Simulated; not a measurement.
**PtSe2 (Sudovikovite, P-3m1): phonons up a ladder of methods**

Aim: how much do the phonons of PtSe2 (Sudovikovite, P-3m1) hang on the functional and the potentials, and what does each cost?

Main program and level: unnamed code; DFT PBEsol, scalar-relativistic, plane waves, PAW; PAW set soft_1, in the first sound run; inputs show where later runs differ.

Experimental background.

For PtSe2, CdI2-type (1T) (single crystal grown by chemical vapour transport, 300 K), “Experimental evidence of type-II Dirac fermions in PtSe2” (2017, arxiv:1703.04242) gives, by Raman spectroscopy: Raman mode (Eg, in-plane Se vibration) about 175 cm⁻¹; Raman mode (A1g, out-of-plane Se vibration) 205 cm⁻¹.

The database entry behind the starting cell has ideal inner coordinates that were not refined, so it need not match the best structure at ambient conditions.

## (1) The starting structure

The structure is trigonal, space group P-3m1 (No. 164). Conventional cell: a = 3.724 Å, b = 3.724 Å, c = 5.062 Å, α = 90.00°, β = 90.00°, γ = 120.00°. Nearest to Pt lie 6 Se at 2.49 Å. Nearest to Se lie 3 Pt at 2.49 Å. Farther neighbours and most contacts between anions are not listed.

## (2) Bringing the structure to rest

Harmonic phonons are second derivatives at a point where the forces vanish, and they are wanted at zero stress, so atoms and cell are relaxed first.

File input.yaml:

```yaml
crystal:
  lattice:
    - [3.724, 0.0, 0.0]
    - [-1.862, 3.2250786037, 0.0]
    - [0.0, 0.0, 5.062]
  atoms:
    - { symbol: Pt, position: [0.0, 0.0, 0.0] }
    - { symbol: Se, position: [0.3333333333, 0.6666666667, 0.25] }
    - { symbol: Se, position: [0.6666666667, 0.3333333333, 0.75] }
kpoints:
  mp_grid: { grid: [15, 15, 8] }
hamiltonian:
  xc: pbesol
  pseudopotentials: { kind: paw, paw: { folder: soft_1 }, xc_functional: pbe }
scf:
  occupations: { method: gaussian, width: 0.1 }
output:
  forces: true
  stress: true
  eigenvalues: true
relax:
  adjacent_minimum: "off"
  f_tol: 0.005
  max_steps: 80
  cell: { stress_tol: 0.05 }
```

Run with:

```console
$ dft run input.yaml --threads 8 --pin off --max-ram 16384MiB --backend cpu --events-out ev --progress --plain --runs-dir out
```

Numbers of over 12 decimals in the logs are rounded to 6 here.

Output:

```text
Engine: dft, aarch64-unknown-linux-gnu
Pseudopotentials: kind: paw
Pseudopotential: Pt, paw, valence charge 18, recommended cutoff 420 eV (normal), soft_1/Pt.paw
Pseudopotential: Se, paw, valence charge 16, recommended cutoff 420 eV (normal), soft_1/Se.paw
Functional definition: PBEsol
  exchange = pbesol_x
  correlation = pbesol_c
Crystal: 3 atoms, lattice volume = 60.796 Å³
Basis set: ecut = 420 eV, 1205 PW (Γ), exchange–correlation on 50×50×72 points (8 copies of the dense FFT grid, shifted against one another)
Bands: 30, of which v1, the nominal top of the filled ones, is band 25 counted from 1 (24 counted from 0)
Symmetry: 12 space group operations
Space group: P-3m1 (ITA 164), of the structure as read, at distance tolerance 3.9e-5 Å
k-points: 192 of 1800
Non-local potential: Pt, projectors of the file, l = 0: 3, l = 1: 2, l = 2: 2, l = 3: 1
Non-local potential: Se, projectors of the file, l = 0: 2, l = 1: 2, l = 2: 3, l = 3: 1
PAW form: soft (Blöchl's): semilocal exchange-correlation on the pseudo side does not see the compensation charge
PAW frozen core: Pt, regenerated for the run's functional, and the local potential with it (the file was generated under x = pbe(κ = 0.804, μ = 0.219515), c = pbe(β = 0.066725))
PAW frozen core: Se, regenerated for the run's functional, and the local potential with it (the file was generated under x = pbe(κ = 0.804, μ = 0.219515), c = pbe(β = 0.066725))
PAW one-centre angular grid: Pt, 590 points (default); XC on 64 Gauss nodes
PAW one-centre angular grid: Se, 590 points (default); XC on 64 Gauss nodes
Initial density: superposition of atomic densities (chi_scale 0.1, normalization cell, long waves kept (reshape's long-wave potential 0.01 eV rms))
Initial wavefunctions: pseudopotential atomic-orbital guess
Functional: x = pbesol(κ = 0.804, μ = 0.123457), c = pbesol(β = 0.046)
SCF iter   1: F=—  HF=-23235.268880 eV  |F-HF|=—  |Δ(HF+E_count)|=         —  Δρ=5.18e-2  dr2=8.54e-1  ethr=3.10e-3  ⟨swp⟩=5.4  Hψ=21545  notcnv=0
preconditioner: auto → Kerker (q_TF=auto, 2.641 Å⁻¹)  [metal: Δε(μ)=0.078 eV  Ē_g=10.134 eV  σ=0.100 eV  W_gap=0.40  n_scr=22 (ndim 8)  ℏωp=22.3 eV  f_vac=0.017  D(μ)=0.36/eV (n_scr^D=0)]
SCF iter   2: F=—  HF=-23235.095382 eV  |F-HF|=—  |Δ(HF+E_count)|=   1.73e-1  Δρ=2.52e-2  dr2=2.32e-1  ethr=1.71e-3  ⟨swp⟩=2.0  Hψ=8096  notcnv=0  defer=148
preconditioner: auto → LDOS  [metal: Δε(μ)=0.028 eV  Ē_g=10.176 eV  σ=0.100 eV  W_gap=0.16  n_scr=22 (ndim 8)  ℏωp=22.3 eV  f_vac=0.018  D(μ)=0.66/eV (n_scr^D=2)  β→1.0]
SCF iter   3: F=—  HF=-23235.055933 eV  |F-HF|=—  |Δ(HF+E_count)|=   3.94e-2  Δρ=7.06e-3  dr2=9.17e-2  ethr=4.63e-4  ⟨swp⟩=2.6  Hψ=8660  notcnv=0  defer=148
SCF iter   4: F=—  HF=-23235.035976 eV  |F-HF|=—  |Δ(HF+E_count)|=   2.00e-2  Δρ=2.00e-3  dr2=5.35e-3  ethr=1.83e-4  ⟨swp⟩=2.3  Hψ=9564  notcnv=0  defer=148
SCF iter   5: F=—  HF=-23235.034326 eV  |F-HF|=—  |Δ(HF+E_count)|=   1.65e-3  Δρ=3.40e-4  dr2=4.62e-5  ethr=1.07e-5  ⟨swp⟩=2.0  Hψ=7639  notcnv=0  defer=147
SCF iter   6: F=—  HF=-23235.034364 eV  |F-HF|=—  |Δ(HF+E_count)|=   3.85e-5  Δρ=6.16e-5  dr2=2.87e-6  ethr=9.23e-8  ⟨swp⟩=2.4  Hψ=10043  notcnv=0  defer=147
SCF iter   7: F=—  HF=-23235.034364 eV  |F-HF|=—  |Δ(HF+E_count)|=   2.59e-7  Δρ=1.00e-5  dr2=5.11e-8  ethr=2.00e-10  ⟨swp⟩=7.5  Hψ=30992  notcnv=0
SCF iter   8: F=-23235.034364 eV  HF=-23235.034364 eV  |F-HF|=4.22e-10  |Δ(HF+E_count)|=   4.53e-9  Δρ=2.65e-6  dr2=2.36e-9  ethr=1.02e-10  ⟨swp⟩=4.4  Hψ=21395  notcnv=0
SCF 1 converged in 8 iterations: F = -23235.034364 eV  dr2 = 2.36e-9
  greatest PAW one-centre occupation: 1.000 electrons in one spin orbital (limit 2), on the Pt atom at site 0 (counted from 0), in its partial waves of l = 0
relax step   1: F+E_penalty+E_count = -23235.03436411 eV  Δ(F+E_penalty+E_count) = +0.000e0 eV  max|allowed force component| = 3.056e-1 eV/Å  Δτ_max = 0.0000 Å  P = +2.118 GPa  Ω = 60.796 Å³  (8 SCF iters, dr2 threshold 1.00e-7 eV, accepted)
Crystal: 3 atoms, lattice volume = 60.380 Å³
Basis set: ecut = 420 eV, 1181 PW (Γ), exchange–correlation on 50×50×72 points (8 copies of the dense FFT grid, shifted against one another)
Initial density: handed on by an earlier stage of this run
Initial wavefunctions: those handed on with the density
iter 1 solved again at ethr=3.08e-5 eV; its pass at ethr=3.10e-3 eV (dr2=1.54e-2 eV) is discarded
SCF iter   1: F=—  HF=-23235.050801 eV  |F-HF|=—  |Δ(HF+E_count)|=         —  Δρ=5.16e-3  dr2=1.55e-2  ethr=3.08e-5  ⟨swp⟩=1.0  Hψ=33046  notcnv=0
preconditioner: auto → LDOS  [metal: Δε(μ)=0.014 eV  Ē_g=10.006 eV  σ=0.100 eV  W_gap=0.08  n_scr=22 (ndim 8)  ℏωp=22.4 eV  f_vac=0.024  D(μ)=0.71/eV (n_scr^D=2)  β→1.0]
SCF iter   2: F=—  HF=-23235.050342 eV  |F-HF|=—  |Δ(HF+E_count)|=   4.59e-4  Δρ=3.41e-3  dr2=1.41e-2  ethr=3.08e-5  ⟨swp⟩=2.0  Hψ=10753  notcnv=0
SCF iter   3: F=—  HF=-23235.047106 eV  |F-HF|=—  |Δ(HF+E_count)|=   3.24e-3  Δρ=3.58e-4  dr2=1.07e-4  ethr=2.82e-5  ⟨swp⟩=2.0  Hψ=8087  notcnv=0
SCF iter   4: F=—  HF=-23235.047087 eV  |F-HF|=—  |Δ(HF+E_count)|=   1.91e-5  Δρ=1.37e-4  dr2=8.46e-6  ethr=2.15e-7  ⟨swp⟩=2.0  Hψ=10458  notcnv=0
SCF iter   5: F=—  HF=-23235.047086 eV  |F-HF|=—  |Δ(HF+E_count)|=   7.43e-7  Δρ=4.41e-5  dr2=1.22e-6  ethr=1.69e-8  ⟨swp⟩=2.0  Hψ=9890  notcnv=0
SCF iter   6: F=-23235.047086 eV  HF=-23235.047086 eV  |F-HF|=2.76e-9  |Δ(HF+E_count)|=   2.01e-7  Δρ=5.10e-6  dr2=7.64e-9  ethr=6.00e-10  ⟨swp⟩=6.8  Hψ=27568  notcnv=0
SCF 2 converged in 6 iterations: F = -23235.047086 eV  dr2 = 7.64e-9
relax step   2: F+E_penalty+E_count = -23235.04708587 eV  Δ(F+E_penalty+E_count) = -1.272e-2 eV  max|allowed force component| = 2.075e-1 eV/Å  Δτ_max = 0.0564 Å  P = -1.200 GPa  Ω = 60.380 Å³  energy of the carried Pulay correction = +1.085e-4 eV  (6 SCF iters, dr2 threshold 3.00e-7 eV, accepted)
Crystal: 3 atoms, lattice volume = 60.071 Å³
iter 1 solved again at ethr=1.76e-6 eV; its pass at ethr=3.10e-3 eV (dr2=8.81e-4 eV) is discarded
SCF iter   1: F=—  HF=-23235.053025 eV  |F-HF|=—  |Δ(HF+E_count)|=         —  Δρ=1.09e-3  dr2=7.06e-4  ethr=1.76e-6  ⟨swp⟩=2.4  Hψ=32995  notcnv=0
preconditioner: auto → LDOS  [metal: Δε(μ)=0.009 eV  Ē_g=10.044 eV  σ=0.100 eV  W_gap=0.05  n_scr=22 (ndim 8)  ℏωp=22.5 eV  f_vac=0.023  D(μ)=0.68/eV (n_scr^D=2)  β→1.0]
SCF iter   2: F=—  HF=-23235.053101 eV  |F-HF|=—  |Δ(HF+E_count)|=   7.64e-5  Δρ=7.10e-4  dr2=8.12e-4  ethr=1.41e-6  ⟨swp⟩=2.3  Hψ=10137  notcnv=0
SCF iter   3: F=—  HF=-23235.052884 eV  |F-HF|=—  |Δ(HF+E_count)|=   2.17e-4  Δρ=1.07e-4  dr2=5.12e-6  ethr=1.41e-6  ⟨swp⟩=2.0  Hψ=7480  notcnv=0
SCF iter   4: F=—  HF=-23235.052888 eV  |F-HF|=—  |Δ(HF+E_count)|=   4.02e-6  Δρ=2.27e-5  dr2=2.73e-7  ethr=6.00e-10  ⟨swp⟩=6.0  Hψ=31641  notcnv=0
SCF iter   5: F=-23235.052888 eV  HF=-23235.052888 eV  |F-HF|=1.35e-9  |Δ(HF+E_count)|=   1.95e-7  Δρ=5.04e-6  dr2=8.36e-9  ethr=5.45e-10  ⟨swp⟩=5.3  Hψ=23416  notcnv=0
SCF 3 converged in 5 iterations: F = -23235.052888 eV  dr2 = 8.36e-9
relax step   3: F+E_penalty+E_count = -23235.05288778 eV  Δ(F+E_penalty+E_count) = -5.802e-3 eV  max|allowed force component| = 3.876e-2 eV/Å  Δτ_max = 0.0081 Å  P = -0.474 GPa  Ω = 60.071 Å³  energy of the carried Pulay correction = +1.897e-4 eV  (5 SCF iters, dr2 threshold 3.00e-7 eV, accepted)
[...]
relax step   4: F+E_penalty+E_count = -23235.05390390 eV  Δ(F+E_penalty+E_count) = -1.016e-3 eV  max|allowed force component| = 4.676e-5 eV/Å  Δτ_max = 0.0105 Å  P = +0.218 GPa  Ω = 59.309 Å³  energy of the carried Pulay correction = +3.914e-4 eV  (4 SCF iters, dr2 threshold 3.00e-7 eV, accepted)
[...]
relax step   5: F+E_penalty+E_count = -23235.05396517 eV  Δ(F+E_penalty+E_count) = -6.127e-5 eV  max|allowed force component| = 1.370e-3 eV/Å  Δτ_max = 0.0040 Å  P = -0.017 GPa  Ω = 59.538 Å³  energy of the carried Pulay correction = +3.305e-4 eV  (4 SCF iters, dr2 threshold 1.52e-7 eV, accepted)
Basis set: ecut = 420 eV, 1169 PW (Γ), exchange–correlation on 54×54×72 points (8 copies of the dense FFT grid, shifted against one another)
Initial wavefunctions: pseudopotential atomic-orbital guess (no wavefunctions were taken with the density)
iter 1 solved again at ethr=9.03e-8 eV; its pass at ethr=3.10e-3 eV (dr2=4.51e-5 eV) is discarded
SCF iter   1: F=—  HF=-23235.053202 eV  |F-HF|=—  |Δ(HF+E_count)|=         —  Δρ=4.78e-4  dr2=3.13e-6  ethr=9.03e-8  ⟨swp⟩=3.0  Hψ=38708  notcnv=0
preconditioner: auto → LDOS  [metal: Δε(μ)=0.019 eV  Ē_g=10.080 eV  σ=0.100 eV  W_gap=0.10  n_scr=22 (ndim 8)  ℏωp=22.6 eV  f_vac=0.021  D(μ)=0.68/eV (n_scr^D=2)  β→1.0]
SCF iter   2: F=—  HF=-23235.053705 eV  |F-HF|=—  |Δ(HF+E_count)|=   5.03e-4  Δρ=1.18e-5  dr2=7.77e-8  ethr=6.26e-9  ⟨swp⟩=2.0  Hψ=7812  notcnv=0
SCF iter   3: F=—  HF=-23235.053705 eV  |F-HF|=—  |Δ(HF+E_count)|=  6.44e-10  Δρ=5.86e-6  dr2=1.87e-8  ethr=1.55e-10  ⟨swp⟩=2.0  Hψ=10567  notcnv=0
SCF iter   4: F=—  HF=-23235.053705 eV  |F-HF|=—  |Δ(HF+E_count)|=   1.58e-8  Δρ=2.08e-6  dr2=2.08e-9  ethr=3.74e-11  ⟨swp⟩=2.0  Hψ=9792  notcnv=0
SCF iter   5: F=—  HF=-23235.053705 eV  |F-HF|=—  |Δ(HF+E_count)|=  9.82e-10  Δρ=2.92e-7  dr2=6.55e-11  ethr=4.16e-12  ⟨swp⟩=2.0  Hψ=10363  notcnv=0
SCF iter   6: F=-23235.053705 eV  HF=-23235.053705 eV  |F-HF|=0.00e0  |Δ(HF+E_count)|=  8.00e-11  Δρ=7.92e-8  dr2=3.79e-12  ethr=1.00e-12  ⟨swp⟩=6.0  Hψ=27887  notcnv=0
SCF 6 converged in 6 iterations: F = -23235.053705 eV  dr2 = 3.79e-12
relax step   6: F+E_penalty+E_count = -23235.05370496 eV  Δ(F+E_penalty+E_count) = +2.602e-4 eV  max|allowed force component| = 1.296e-3 eV/Å  Δτ_max = 0.0000 Å  P = -0.018 GPa  Ω = 59.538 Å³  stress off target by 1.99e-2 GPa  SCF on the basis re-selected at this cell (its energy is not comparable with the rows above)  (6 SCF iters)
basis re-selected at this cell: Δ(F+E_penalty+E_count) = +2.602e-4 eV, ΔP = -0.001 GPa vs the last step (what re-selecting the basis moved, of the pressure what is left beyond the Pulay correction that the steps carried, after the strain that the cell walked since its last selection, with what the two solves' SCF thresholds leave and, on support functions, any second-order correction that the steps lacked; it is no measure of the basis error at this ecutwfc). The dense FFT grid was sized anew with the basis: this SCF ran on 27×27×36 points, the steps before it on 25×25×36, so part of this shift can come from that change (see relax.cell in the input reference). [rest of the remark cut]
SCF converged after 6 iterations
Free energy (F): -23235.053705 eV
Harris-Foulkes:  -23235.053705 eV  (|F-HF|=0.00e0)
Internal energy: -23235.050302 eV  (E = F + TS)
E sigma→0 (E₀):  -23235.052003 eV
Entropy (-TS):   -0.003403 eV (-1.134 meV/atom)
Fermi energy:    13.137009 eV
--- Per-component energies (eV) ---
  E_band       = -964.441268
  E_kinetic    = 817.769224
  E_local      = -6954.398819  (includes V_loc(G=0)·N_el)
  E_nonlocal   = -497.282569
  E_hartree    = 3410.946531
  E_xc         = -400.366471
  E_vxc        = -451.914598  (∫ρ·V_xc dr)
  E_paw        = -13519.385579  (= ΣΔE_a)
  E_vpaw       = -700.507814  (= ΣTr[D̂ρ^β])
  E_aug_tail   = 0.000359  (compensation charges beyond the density's cutoff)
  E_ewald      = -6094.636913
  E_core_change = 2.303935  (= ΣΔE_core)
  E_smearing   = -0.003403  (= −TS)
  E_closure    = -0.000000  (closes the sum)
  Σ components = -23235.053705   (vs F -23235.053705, Δ=0.00e0)
--- Forces (eV/Å), atoms counted from 1 ---
  atom   1  Pt     0.00000000     0.00000000     0.00000000
  atom   2  Se     0.00000000    -0.00000000     0.00129643
  atom   3  Se     0.00000000     0.00000000    -0.00129643
  max |Σ_I F_I| component: 5.78e-19 eV/Å
--- Stress (GPa, compression-positive) ---
       -0.019915      -0.000000       0.000000
        0.000000      -0.019915       0.000000
        0.000000       0.000000      -0.012709
  P = ⅓ Tr σ = -0.0175 GPa (-0.175 kbar)
--- Band table (eV; the first three rows and the last of 192) ---
  k-point 0: bands = [... 21 lower, 10.6663, 12.1198, 12.1198, 13.8799, 14.3353, 14.3353, 16.4148, 17.1982, ... 1 higher]
  k-point 1: bands = [... 21 lower, 10.6552, 12.0070, 12.0070, 13.4178, 14.5084, 14.5084, 16.5809, 17.6387, ... 1 higher]
  k-point 2: bands = [... 21 lower, 10.6006, 11.7711, 11.7711, 12.5054, 14.9093, 14.9093, 17.0480, 18.4887, ... 1 higher]
  k-point 191: bands = [... 21 lower, 8.7844, 9.6395, 10.6587, 10.6587, 15.4213, 15.4213, 19.7173, 20.6546, ... 1 higher]
--- Relaxed structure (5 steps of the walk, 5 accepted, 1 SCFs on fresh bases) ---
  F+E_penalty+E_count = -23235.05370496 eV   max|allowed force component| = 1.296e-3 eV/Å   (the final SCF, on the basis selected at the relaxed cell)
  cell:  # Å, volume = 59.5382 Å³
    - [3.760357, 0, 0]
    - [-1.880178, 3.256564, 0]
    - [0, 0, 4.861915]
  atoms:
    - { symbol: Pt, position: [0, 0, 9.138540634673024e-19] }
    - { symbol: Se, position: [0.333333, 0.666667, 0.260837] }
    - { symbol: Se, position: [0.666667, 0.333333, 0.739163] }
```

The job ended after 16 s (8 threads of Arm Neoverse V1, shared host; peak memory 0.64 GiB; 2 min of CPU time).

The steps of the relaxation:

```
step  energy less that of the first step (eV)  largest force component (eV/Å)  pressure (GPa)  volume (Å³)
   1                                   0.0000                          0.3056            2.12        60.80
   2                                  -0.0127                          0.2075           -1.20        60.38
   3                                  -0.0185                          0.0388           -0.47        60.07
   4                                  -0.0195                          0.0000            0.22        59.31
   5                                  -0.0196                          0.0014           -0.02        59.54
  6*                                  -0.0193                          0.0013           -0.02        59.54
```

Relaxation steps marked * repeat the geometry before them on a plane-wave basis chosen anew for their cell, so energy and pressure can jump there.

The run keeps the 12 symmetry operations that it works with, so distortions that break them were not tested.

```
conventional cell, symmetrised  before  after  change
                         a (Å)   3.724  3.760  +1.0 %
                         b (Å)   3.724  3.760  +1.0 %
                         c (Å)   5.062  4.862  -4.0 %
              volume (Å³/atom)   20.27  19.85  -2.1 %
```

The atoms that moved most (Å, as changes of fractional coordinates times the final cell):

```csv
atom,dx,dy,dz,length
Se3,0.000,0.000,-0.053,0.053
Se2,0.000,0.000,0.053,0.053
```

The relaxed structure:

```xyz
3
Lattice="3.7604 0.0000 0.0000 -1.8802 3.2566 0.0000 0.0000 0.0000 4.8619" Properties=species:S:1:pos:R:3 pbc="T T T"
Pt    0.0000    0.0000    0.0000
Se    0.0000    2.1710    1.2682
Se    1.8802    1.0855    3.5937
```

This step gave:

- pressure: -0.01751 GPa
- volume per atom: 19.85 Å³
- gap on the k-mesh: 0 eV

In this step the volume went from 20.27 to 19.85 Å³/atom.

## (3) Relaxing to small forces for the phonons

Phonons need a cell at rest on their own settings, so the relaxation is repeated with tight tolerances on forces and stress, using the mesh and the filling of the phonon run that follows.

input.yaml, the sections that differ from step 2:

```yaml
crystal:
  lattice:
    - [3.760356587, 0.0, 0.0]
    - [-1.8801782935, 3.2565643317, 0.0]
    - [0.0, 0.0, 4.8619145684]
  atoms:
    - { symbol: Pt, position: [0.0, 0.0, 0.0] }
    - { symbol: Se, position: [0.3333333333, 0.6666666667, 0.2608367879] }
    - { symbol: Se, position: [0.6666666667, 0.3333333333, 0.7391632121] }
scf:
  occupations: { method: methfessel_paxton, width: 0.2 }
relax:
  adjacent_minimum: "off"
  f_tol: 0.001
  max_steps: 60
  cell: { stress_tol: 0.01 }
# kpoints, hamiltonian, output: as in step 2
```

Output:

```text
[...]
Crystal: 3 atoms, lattice volume = 59.538 Å³
Basis set: ecut = 420 eV, 1169 PW (Γ), exchange–correlation on 54×54×72 points (8 copies of the dense FFT grid, shifted against one another)
Bands: 30, of which v1, the nominal top of the filled ones, is band 25 counted from 1 (24 counted from 0)
Symmetry: 12 space group operations
[...]
k-points: 192 of 1800
[...]
--- Relaxed structure (3 steps of the walk, 3 accepted, 1 SCFs on fresh bases) ---
[...]
cell:  # Å, volume = 59.5142 Å³
    - [3.760135, 0, 0]
    - [-1.880067, 3.256372, 0]
    - [-1.2439945613817317e-19, 0.0, 4.860521]
  atoms:
    - { symbol: Pt, position: [0, 0, 0.0] }
    - { symbol: Se, position: [0.333333, 0.666667, 0.260921] }
    - { symbol: Se, position: [0.666667, 0.333333, 0.739079] }
[key lines of the parts left out:]
SCF converged after 5 iterations
Free energy (F): -23235.051606 eV
Fermi energy:    13.145799 eV
P = ⅓ Tr σ = 0.0002 GPa (0.002 kbar)
```

Run time: 9.8 s. Hardware: 8 threads; peak memory 0.64 GiB; 71 s of CPU time.

Little changed from the start: no atom moved by 0.005 Å and no cell edge by 0.1 %.

Numbers from this step:

```yaml
pressure: 2.26e-4 GPa
volume_per_atom: 19.84 Å³
```

The largest force component left is 0.17 meV/Å and the pressure is 0.000 GPa, within the tolerances set. The cell now holds 19.84 Å³/atom.

(Continued in part 2 of 3.)

[Logs are printed without paths, hosts, clocks, repeated set-up lines and the standing remarks that a program may print on its own settings, such as how far it seeks lower states.]

[Hosts, paths, dates, database ids (printed as entryN), source tags and the programs' standing remarks are cut or masked in the printed files.]
